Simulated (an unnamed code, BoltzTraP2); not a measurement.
## Strain and the band edges of WN2

Wanted: volume and shear deformation potentials of WN2, with elastic constants from the same runs. The cell was relaxed beforehand at this level; its volume lies 3.5 % under that of the starting entry.

Method: DFT LDA, scalar-relativistic, plane waves, PAW, in the unnamed code.

**1. The structure**

Symmetry: P-6m2, No. 187, hexagonal system. The conventional cell has a = 2.878 Å, b = 2.878 Å, c = 3.867 Å, α = 90.00°, β = 90.00°, γ = 120.00°. Nearest to W lie 6 N at 2.07 Å. Nearest to N lie 1 N at 1.40 Å and 3 W at 2.07 Å. Farther neighbours and most contacts between anions are not listed.

Structure file:

```
W N
1.0
     2.87782    0.00000    0.00000
    -1.43891    2.49226    0.00000
     0.00000    0.00000    3.86730
W N
1 2
Direct
  0.66667 0.33333 0.50000
  0.00000 0.00000 0.81950
  0.00000 0.00000 0.18050
```

**2. Tighter thresholds**

The runs that follow take small differences, which need a base closer to rest than an ordinary relaxation gives.

input.yaml reads:

```yaml
crystal:
  lattice:
    - [2.8778185699, 0.0, 0.0]
    - [-1.438909285, 2.492263989, 0.0]
    - [0.0, 0.0, 3.8672993846]
  atoms:
    - { symbol: W, position: [0.6666666667, 0.3333333333, 0.5] }
    - { symbol: "N", position: [0.0, 0.0, 0.8195014439] }
    - { symbol: "N", position: [0.0, 0.0, 0.1804985561] }
kpoints:
  mp_grid: { grid: [12, 12, 8] }
hamiltonian:
  xc: lda
scf:
  occupations: { method: fixed }
output:
  forces: true
  stress: true
  eigenvalues: true
relax:
  adjacent_minimum: "off"
  f_tol: 0.001
  max_steps: 60
  cell: { stress_tol: 0.01 }
```

Launch:

```
> dft run input.yaml --threads 2 --pin off --max-ram 5120MiB --backend cpu --events-out ev --progress --plain --runs-dir out
```

Numbers of over 12 decimals in the logs are rounded to 6 here.

Log:

```text
Engine: dft, aarch64-unknown-linux-gnu
Pseudopotentials: kind: paw
Pseudopotential: W, paw, valence charge 14, recommended cutoff 420 eV (normal), W.paw
Pseudopotential: N, paw, valence charge 5, recommended cutoff 420 eV (normal), N.paw
Functional definition: SPW92
  exchange = slater_x
  correlation = pw_c
Crystal: 3 atoms, lattice volume = 27.737 Å³
Basis set: ecut = 420 eV, 529 PW (Γ)
[...]
F+E_penalty+E_count = -10879.19570591 eV   max|allowed force component| = 2.971e-6 eV/Å   (the final SCF, on the basis selected at the relaxed cell)
  cell:  # Å, volume = 27.7371 Å³
    - [2.877829, 2.8867654402425083e-11, 0.0]
    - [-1.438914, 2.492273, 0.0]
    - [0.0, 0.0, 3.867240]
  atoms:
    - { symbol: W, position: [0.666667, 0.333333, 0.500000] }
    - { symbol: N, position: [-2.4671622770704488e-17, 0, 0.819512] }
    - { symbol: N, position: [-2.4671622770704488e-17, 0, 0.180488] }
[key lines of the parts left out:]
SCF converged after 5 iterations
Free energy (F): -10879.195706 eV
Fermi energy:    18.166896 eV
P = ⅓ Tr σ = 0.0006 GPa (0.006 kbar)
```

Wall time 16 s (2 threads of Arm Neoverse V2, shared host); peak memory 0.34 GiB; 32 s of CPU time.

Little changed from the start: no atom moved by 0.005 Å and no cell edge by 0.1 %.

This step gave:

| Item | Value |
| --- | --- |
| free energy | -10879.1957 eV |
| pressure | 6.42e-4 GPa |
| energy per atom | -3626.3986 eV |
| volume per atom | 9.246 Å³ |
| VBM k | 0.3333, 0.3333, -0.5 |
| CBM k | 0.25, 0.25, -0.5 |
| gap on the ground-state mesh | 1.259 eV |
| direct gap on the ground-state mesh | 1.750 eV |

**3. Effective masses**

Central differences along 13 directions give the curvature at each extremum. Two step lengths are used, which the caption names.

input.yaml reads:

```yaml
crystal:
  lattice:
    - [2.8778287656, 0.0, 0.0]
    - [-1.4389143828, 2.4922728187, 0.0]
    - [0.0, 0.0, 3.8672404181]
  atoms:
    - { symbol: W, position: [0.6666666667, 0.3333333333, 0.5] }
    - { symbol: "N", position: [0.0, 0.0, 0.8195116469] }
    - { symbol: "N", position: [0.0, 0.0, 0.1804883531] }
kpoints:
  mp_grid: { grid: [12, 12, 8] }
hamiltonian:
  xc: lda
scf:
  occupations: { method: gaussian, width: 0.01 }
  n_extra_bands: 9
output:
  eigenvalues: true
  eigenstates:
    kpoints:
      - [0.267878303, 0.267878303, -0.5]
      - [0.271542468, 0.26604622, -0.5]
      - [0.267878303, 0.271051563, -0.5]
      - [0.267878303, 0.267878303, -0.495076077]
      - [0.270469259, 0.268826659, -0.5]
      - [0.270469259, 0.264338991, -0.5]
      - [0.270469259, 0.266582825, -0.49651826]
      - [0.270469259, 0.266582825, -0.50348174]
      [... 204 more points cut here ...]
checkpoint:
  read: start.run
  write: ck
  compress: false
  write_wavefunctions: false
  write_every: 100000
```

Log:

```text
[...]
Crystal: 3 atoms, lattice volume = 27.737 Å³
Basis set: ecut = 420 eV, 529 PW (Γ)
Bands: 21, of which v1, the nominal top of the filled ones, is band 12 counted from 1 (11 counted from 0)
Symmetry: 12 space group operations
[...]
k-points: 95 of 1152 (time reversal used)
[...]
--- Band table (eV; the first three rows and the last of 95) ---
  k-point 0: bands = [... 8 lower, 11.8595, 15.9933, 15.9933, 16.8155, 19.4282, 19.4282, 21.7962, 22.5388, ... 5 higher]
  k-point 1: bands = [... 8 lower, 11.9468, 15.6305, 15.6305, 16.6959, 19.7674, 19.7674, 21.8559, 22.4920, ... 5 higher]
  k-point 2: bands = [... 8 lower, 12.2037, 14.8764, 14.8764, 16.2419, 20.3385, 20.3385, 22.1240, 22.4940, ... 5 higher]
  k-point 94: bands = [... 8 lower, 11.7624, 14.2798, 14.4047, 18.1669, 19.9319, 20.0732, 22.5254, 24.0445, ... 5 higher]
[key lines of the parts left out:]
SCF converged after 6 iterations
Free energy (F): -10879.195706 eV
Fermi energy:    18.796330 eV
```

Run time: 6.3 s. Hardware: 2 threads; peak memory 0.33 GiB; 12 s of CPU time.

This step gave:

```
gap                             : 1.225 eV
least direct gap at the extrema : 1.765 eV
```

Principal masses from central differences at 0.008 and 0.03 1/Å; none where several bands meet, where no mass tensor could be fitted or where the gap at the point is too small for a parabola. Band extrema:

```
      band             point      k1      k2    k3  valleys in the zone  degeneracy  E - E_VBM (eV)  direct gap there (eV)  m1 (m_e)  m2 (m_e)  m3 (m_e)  DOS mass of one valley (m_e)  conductivity mass (m_e)  non-parabolicity (1/eV)
conduction  (0.27,0.27,-0.5)  0.2679  0.2679  -0.5                    6           1           1.225                  1.813     0.285     0.677         2                         0.728                    0.547                        -
conduction                 Γ       0       0     0                    1           2           1.261                  2.613         -         -         -                             -                        -                        -
conduction                 K  0.3333  0.3333     0                    2           1           1.315                  2.093     0.323     0.323       1.6                         0.551                     0.44                        -
   valence                 H  0.3333  0.3333  -0.5                    2           1               0                  1.765     0.321     0.489     0.489                         0.425                    0.416                        -
```

The refined gap is 1.225 eV, 34 meV under the value on the ground-state mesh, which misses an extremum. Spin–orbit coupling is left out, and with these heavy atoms it can move the edges and change the masses.

**4. Strained cell: uniform, +0.5 %**

Uniform scaling of the cell gives the volume potentials and the stiffness against it.

The cell differs from the one that the last finished run ended in (a 2.878 → 2.892 Å, b 2.878 → 2.892 Å, c 3.867 → 3.887 Å).

input.yaml reads:

```yaml
crystal:
  lattice:
    - [2.8922179094, 0.0, 0.0]
    - [-1.4461089547, 2.5047341828, 0.0]
    - [0.0, 0.0, 3.8865766202]
  atoms:
    - { symbol: W, position: [0.6666666667, 0.3333333333, 0.5] }
    - { symbol: "N", position: [0.0, 0.0, 0.8195116469] }
    - { symbol: "N", position: [0.0, 0.0, 0.1804883531] }
kpoints:
  mp_grid: { grid: [9, 9, 6] }
hamiltonian:
  xc: lda
scf:
  occupations: { method: gaussian, width: 0.01 }
  n_extra_bands: 7
output:
  forces: true
  stress: true
  eigenvalues: true
  eigenstates:
    kpoints:
      - [0.464243394, 0.267878303, 0.5]
      - [-0.267878303, -0.267878303, 0.5]
      - [-0.267878303, -0.464243394, 0.5]
      - [0.0, 0.0, 0.0]
      - [0.333333333, 0.333333333, 0.0]
      - [0.333333333, 0.333333333, 0.5]
  write_potential: true
  volumetric_format: npy
relax:
  adjacent_minimum: "off"
  f_tol: 0.002
  max_steps: 30
```

Log:

```text
[...]
k-point 47: bands = [... 8 lower, 11.5177, 13.9689, 14.0986, 17.8173, 19.5077, 19.6911, 22.1266, 23.5661, ... 3 higher]
--- Relaxed structure (3 steps of the walk, 3 accepted, 0 SCFs on fresh bases) ---
  F+E_penalty+E_count = -10879.18784746 eV   max|allowed force component| = 9.042e-6 eV/Å
  atoms:
    - { symbol: W, position: [0.666667, 0.333333, 0.5] }
    - { symbol: N, position: [-2.467162277070449e-17, 0, 0.819286] }
    - { symbol: N, position: [-2.467162277070449e-17, 0, 0.180714] }
[key lines of the parts left out:]
SCF converged after 6 iterations
Free energy (F): -10879.187847 eV
Fermi energy:    18.449416 eV
P = ⅓ Tr σ = -5.9073 GPa (-59.073 kbar)
```

Wall time 3.9 s (2 threads); peak memory 0.3 GiB; 7.3 s of CPU time.

Hardly anything moved in the relaxation; the energy changed by under 0.2 meV an atom.

From the run's Fermi level; bands 1 to 12 are filled. Levels at the listed points:

```
     k1       k2   k3  band 10 (eV)  band 11 (eV)  band 12 (eV)  band 13 (eV)  band 14 (eV)  band 15 (eV)
 0.4642   0.2679  0.5         -5.63        -3.159        -1.208        0.5445         2.808         3.648
-0.2679  -0.2679  0.5         -5.63        -3.159        -1.208        0.5445         2.808         3.648
-0.2679  -0.4642  0.5         -5.63        -3.159        -1.208        0.5445         2.808         3.648
      0        0    0        -2.771        -2.771        -1.936        0.6321        0.6321         2.964
 0.3333   0.3333    0        -6.776        -2.108        -1.416         0.669         4.206         4.221
 0.3333   0.3333  0.5        -4.481        -4.351       -0.6321         1.058         1.242         3.677
```

The pressure is -5.91 GPa.

**5. Strained cell: uniform, -0.5 %**

The same strain reversed: the difference of the two runs gives the linear term.

The cell differs from the one that the last finished run ended in (a 2.892 → 2.863 Å, b 2.892 → 2.863 Å, c 3.887 → 3.848 Å).

Edit input.yaml of step 4 so:

```diff
@@ -2,5 +2,5 @@
   lattice:
-    - [2.8922179094, 0.0, 0.0]
-    - [-1.4461089547, 2.5047341828, 0.0]
-    - [0.0, 0.0, 3.8865766202]
+    - [2.8634396218, 0.0, 0.0]
+    - [-1.4317198109, 2.4798114546, 0.0]
+    - [0.0, 0.0, 3.847904216]
   atoms:
```

Log:

```text
[...]
Crystal: 3 atoms, lattice volume = 27.323 Å³
Basis set: ecut = 420 eV, 529 PW (Γ)
Bands: 19, of which v1, the nominal top of the filled ones, is band 12 counted from 1 (11 counted from 0)
Symmetry: 12 space group operations
[...]
k-points: 48 of 486 (time reversal used)
[...]
k-point 47: bands = [... 8 lower, 12.0120, 14.5963, 14.7170, 18.5227, 20.3627, 20.4614, 22.9307, 24.5318, ... 3 higher]
--- Relaxed structure (3 steps of the walk, 3 accepted, 0 SCFs on fresh bases) ---
  F+E_penalty+E_count = -10879.18750039 eV   max|allowed force component| = 5.296e-6 eV/Å
  atoms:
    - { symbol: W, position: [0.666667, 0.333333, 0.500000] }
    - { symbol: N, position: [-2.467663782782144e-17, 0, 0.819713] }
    - { symbol: N, position: [-2.466660771358754e-17, 0, 0.180287] }
[key lines of the parts left out:]
SCF converged after 6 iterations
Free energy (F): -10879.187500 eV
Fermi energy:    19.152082 eV
P = ⅓ Tr σ = 6.3499 GPa (63.499 kbar)
```

It took 3.7 s on 2 threads; peak memory 0.3 GiB; 7 s of CPU time.

No atom moved by 0.005 Å in the relaxation.

From the run's Fermi level; bands 1 to 12 are filled. Levels at the listed points:

```
     k1       k2   k3  band 10 (eV)  band 11 (eV)  band 12 (eV)  band 13 (eV)  band 14 (eV)  band 15 (eV)
 0.4642   0.2679  0.5         -5.75        -3.203        -1.232        0.6437         2.979         3.755
-0.2679  -0.2679  0.5         -5.75        -3.203        -1.232        0.6437         2.979         3.755
-0.2679  -0.4642  0.5         -5.75        -3.203        -1.232        0.6437         2.979         3.755
      0        0    0        -2.839        -2.839        -2.029        0.6294        0.6294         3.032
 0.3333   0.3333    0        -6.996        -2.183        -1.402        0.6988         4.419         4.516
 0.3333   0.3333  0.5        -4.556        -4.435       -0.6294         1.211         1.309         3.779
```

The pressure is 6.35 GPa.

**6. Strained cell: along x, +0.5 %**

A stretch along x gives the potentials and stresses for that axis.

The cell differs from the one that the last finished run ended in (a 2.863 → 2.892 Å, b 2.863 → 2.881 Å, c 3.848 → 3.867 Å).

Edit input.yaml of step 5 so:

```diff
@@ -2,5 +2,5 @@
   lattice:
-    - [2.8634396218, 0.0, 0.0]
-    - [-1.4317198109, 2.4798114546, 0.0]
-    - [0.0, 0.0, 3.847904216]
+    - [2.8922179094, 0.0, 0.0]
+    - [-1.4461089547, 2.4922728187, 0.0]
+    - [0.0, 0.0, 3.8672404181]
   atoms:
```

Log:

```text
[...]
Crystal: 3 atoms, lattice volume = 27.876 Å³
Basis set: ecut = 420 eV, 537 PW (Γ)
Bands: 19, of which v1, the nominal top of the filled ones, is band 12 counted from 1 (11 counted from 0)
Symmetry: 4 space group operations
[...]
k-points: 100 of 486 (time reversal used)
[...]
k-point 99: bands = [... 8 lower, 12.0991, 12.4518, 15.9611, 16.7824, 19.4740, 22.1849, 22.3271, 22.8552, ... 3 higher]
--- Relaxed structure (3 steps of the walk, 3 accepted, 0 SCFs on fresh bases) ---
  F+E_penalty+E_count = -10879.19427820 eV   max|allowed force component| = 1.355e-4 eV/Å
  atoms:
    - { symbol: W, position: [0.666539, 0.333078, 0.5] }
    - { symbol: N, position: [6.378095089080761e-5, 0.000127562, 0.819262] }
    - { symbol: N, position: [6.378095089080762e-5, 0.000127562, 0.180738] }
[key lines of the parts left out:]
SCF converged after 6 iterations
Free energy (F): -10879.194278 eV
Fermi energy:    18.668976 eV
P = ⅓ Tr σ = -1.7592 GPa (-17.592 kbar)
```

It took 7.4 s on 2 threads; peak memory 0.35 GiB.

No atom moved by 0.005 Å in the relaxation.

From the run's Fermi level; bands 1 to 12 are filled. Levels at the listed points:

```
     k1       k2   k3  band 10 (eV)  band 11 (eV)  band 12 (eV)  band 13 (eV)  band 14 (eV)  band 15 (eV)
 0.4642   0.2679  0.5        -5.644        -3.164        -1.195        0.6118         2.834         3.715
-0.2679  -0.2679  0.5        -5.656        -3.147          -1.2        0.6061         2.888         3.715
-0.2679  -0.4642  0.5        -5.656        -3.147          -1.2        0.6061         2.888         3.715
      0        0    0          -2.8        -2.776        -1.941        0.6201        0.6943         2.982
 0.3333   0.3333    0        -6.828        -2.119        -1.388        0.6697         4.311         4.333
 0.3333   0.3333  0.5        -4.485         -4.36       -0.6202         1.152         1.265         3.748
```

**7. Strained cell: along x, -0.5 %**

The same strain reversed: the difference of the two runs gives the linear term.

The cell differs from the one that the last finished run ended in (a 2.892 → 2.863 Å, b 2.881 → 2.874 Å, γ 120.1 → 119.9°).

Edit input.yaml of step 6 so:

```diff
@@ -2,4 +2,4 @@
   lattice:
-    - [2.8922179094, 0.0, 0.0]
-    - [-1.4461089547, 2.4922728187, 0.0]
+    - [2.8634396218, 0.0, 0.0]
+    - [-1.4317198109, 2.4922728187, 0.0]
     - [0.0, 0.0, 3.8672404181]
```

Log:

```text
[...]
Crystal: 3 atoms, lattice volume = 27.598 Å³
Basis set: ecut = 420 eV, 529 PW (Γ)
Bands: 19, of which v1, the nominal top of the filled ones, is band 12 counted from 1 (11 counted from 0)
Symmetry: 4 space group operations
[...]
k-points: 100 of 486 (time reversal used)
[...]
--- Relaxed structure (3 steps of the walk, 3 accepted, 0 SCFs on fresh bases) ---
  F+E_penalty+E_count = -10879.19411605 eV   max|allowed force component| = 7.641e-5 eV/Å
  atoms:
    - { symbol: W, position: [0.666799, 0.333598, 0.5] }
    - { symbol: N, position: [-6.617258902168989e-5, -0.000132345, 0.819751] }
    - { symbol: N, position: [-6.61725890216899e-5, -0.000132345, 0.180249] }
[key lines of the parts left out:]
SCF converged after 6 iterations
Free energy (F): -10879.194116 eV
Fermi energy:    18.889493 eV
P = ⅓ Tr σ = 1.8243 GPa (18.243 kbar)
```

Run time: 7.2 s. Hardware: 2 threads; peak memory 0.34 GiB; 14 s of CPU time.

Hardly anything moved in the relaxation; the energy changed by under 0.2 meV an atom.

From the run's Fermi level; bands 1 to 12 are filled. Levels at the listed points:

```
     k1       k2   k3  band 10 (eV)  band 11 (eV)  band 12 (eV)  band 13 (eV)  band 14 (eV)  band 15 (eV)
 0.4642   0.2679  0.5        -5.698        -3.159        -1.206        0.6127         2.993         3.724
-0.2679  -0.2679  0.5        -5.685        -3.177          -1.2        0.6205         2.935         3.723
-0.2679  -0.4642  0.5        -5.685        -3.177          -1.2        0.6205         2.935         3.723
      0        0    0        -2.796         -2.77        -1.986         0.604        0.6801         3.053
 0.3333   0.3333    0        -6.904        -2.133        -1.393         0.737         4.364         4.423
 0.3333   0.3333  0.5        -4.514        -4.387       -0.6041         1.155         1.324         3.744
```

**8. Strained cell: along z, +0.5 %**

A stretch along z gives the potentials and stresses for that axis.

The cell differs from the one that the last finished run ended in (a 2.863 → 2.878 Å, c 3.867 → 3.887 Å; other edges change by under 0.2 %).

Edit input.yaml of step 7 so:

```diff
@@ -2,5 +2,5 @@
   lattice:
-    - [2.8634396218, 0.0, 0.0]
-    - [-1.4317198109, 2.4922728187, 0.0]
-    - [0.0, 0.0, 3.8672404181]
+    - [2.8778287656, 0.0, 0.0]
+    - [-1.4389143828, 2.4922728187, 0.0]
+    - [0.0, 0.0, 3.8865766202]
   atoms:
```

Log:

```text
[...]
Crystal: 3 atoms, lattice volume = 27.876 Å³
Basis set: ecut = 420 eV, 553 PW (Γ)
Bands: 19, of which v1, the nominal top of the filled ones, is band 12 counted from 1 (11 counted from 0)
Symmetry: 12 space group operations
[...]
k-points: 48 of 486 (time reversal used)
[...]
k-point 47: bands = [... 8 lower, 11.6869, 14.1580, 14.2894, 18.0508, 19.7284, 19.9681, 22.3416, 23.8992, ... 3 higher]
--- Relaxed structure (3 steps of the walk, 3 accepted, 0 SCFs on fresh bases) ---
  F+E_penalty+E_count = -10879.19329896 eV   max|allowed force component| = 2.481e-5 eV/Å
  atoms:
    - { symbol: W, position: [0.666667, 0.333333, 0.5] }
    - { symbol: N, position: [-2.467821757633219e-17, 0, 0.819776] }
    - { symbol: N, position: [-2.4665027965076787e-17, 0, 0.180224] }
[key lines of the parts left out:]
SCF converged after 6 iterations
Free energy (F): -10879.193299 eV
Fermi energy:    18.667713 eV
P = ⅓ Tr σ = -2.4949 GPa (-24.949 kbar)
```

The job ended after 4 s (2 threads; peak memory 0.3 GiB).

From the run's Fermi level; bands 1 to 12 are filled. Levels at the listed points:

```
     k1       k2   k3  band 10 (eV)  band 11 (eV)  band 12 (eV)  band 13 (eV)  band 14 (eV)  band 15 (eV)
 0.4642   0.2679  0.5        -5.667        -3.177        -1.211        0.5534         2.892         3.656
-0.2679  -0.2679  0.5        -5.667        -3.177        -1.211        0.5534         2.892         3.656
-0.2679  -0.4642  0.5        -5.667        -3.177        -1.211        0.5534         2.892         3.656
      0        0    0        -2.766        -2.766        -1.981        0.6169        0.6169         3.035
 0.3333   0.3333    0        -6.852        -2.122        -1.421        0.7353         4.272         4.293
 0.3333   0.3333  0.5         -4.51        -4.378       -0.6169         1.061           1.3         3.674
```

(Continued in part 2 of 2.)

[Launcher and loader lines and one remark on files are left out of these logs.]

[Logs are printed without paths, hosts, clocks, repeated set-up lines and the standing remarks that a program may print on its own settings, such as how far it seeks lower states.]

[Hosts, paths, dates, database ids (printed as entryN), source tags and the programs' standing remarks are cut or masked in the printed files.]
